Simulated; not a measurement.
# Calculated records

Structural relaxation of I-4 (COD entry) Al2CdS4, size series (112 atoms). The cell holds 112 atoms: 32 Al, 16 Cd and 64 S. Cell: a = 11.128 Å, b = 11.128 Å, c = 20.640 Å, α = 90.0°, β = 90.0°, γ = 90.0°. It derives from Al2CdS4 (I-4, COD entry), repeated 2×2×2. I-4 (COD entry) Al2CdS4 (cell 5.564, 5.564, 10.32, 90, 90, 90), 2 x 2 x 2 conventional cells; every coordinate displaced by a Gaussian of 0.08 A; then relaxed. The calculation used Kohn-Sham DFT, PBE, PAW (set soft_2), plane waves, with cutoff 420 eV, 1×1×1 k-mesh, Fermi-Dirac occupations, smearing width 0.05 eV in one of its runs. The energy change in the relaxation is -147.8 meV/atom. The r.m.s. displacement is 0.174 Å and the largest displacement is 0.34 Å. The free energy per atom is -1849.2183 eV/atom. The density is 3.063 g/cm³ and the pressure is 0.8895 GPa. The r.m.s. force component is 0.0026 eV/Å and the spacing of highest filled and lowest empty level is 2.825 eV. The wall time of the 3 DFT runs is 3.8 min. It took 3 runs, 3.8 min in all on 4 threads of Arm Neoverse V1, shared host (the runs of this entry). Relaxation lowers the energy by 148 meV/atom and moves atoms by 0.17 Å r.m.s.; the r.m.s. force component goes from 1.2 to 0.0026 eV/Å, the pressure goes from 1.0 to 0.89 GPa, and the gap from 2.08 to 2.83 eV. By the final cutoffs 0 of 191 bonded pairs parted and 1 joined. From the first step to the last the energy fell by 16.556 eV, and the largest move was 0.34 Å (S12). One k-point samples the zone, so gaps and level spacings can miss the band edges.

[Hosts, paths, dates, database ids (printed as entryN), source tags and the programs' standing remarks are cut or masked in the printed files.]
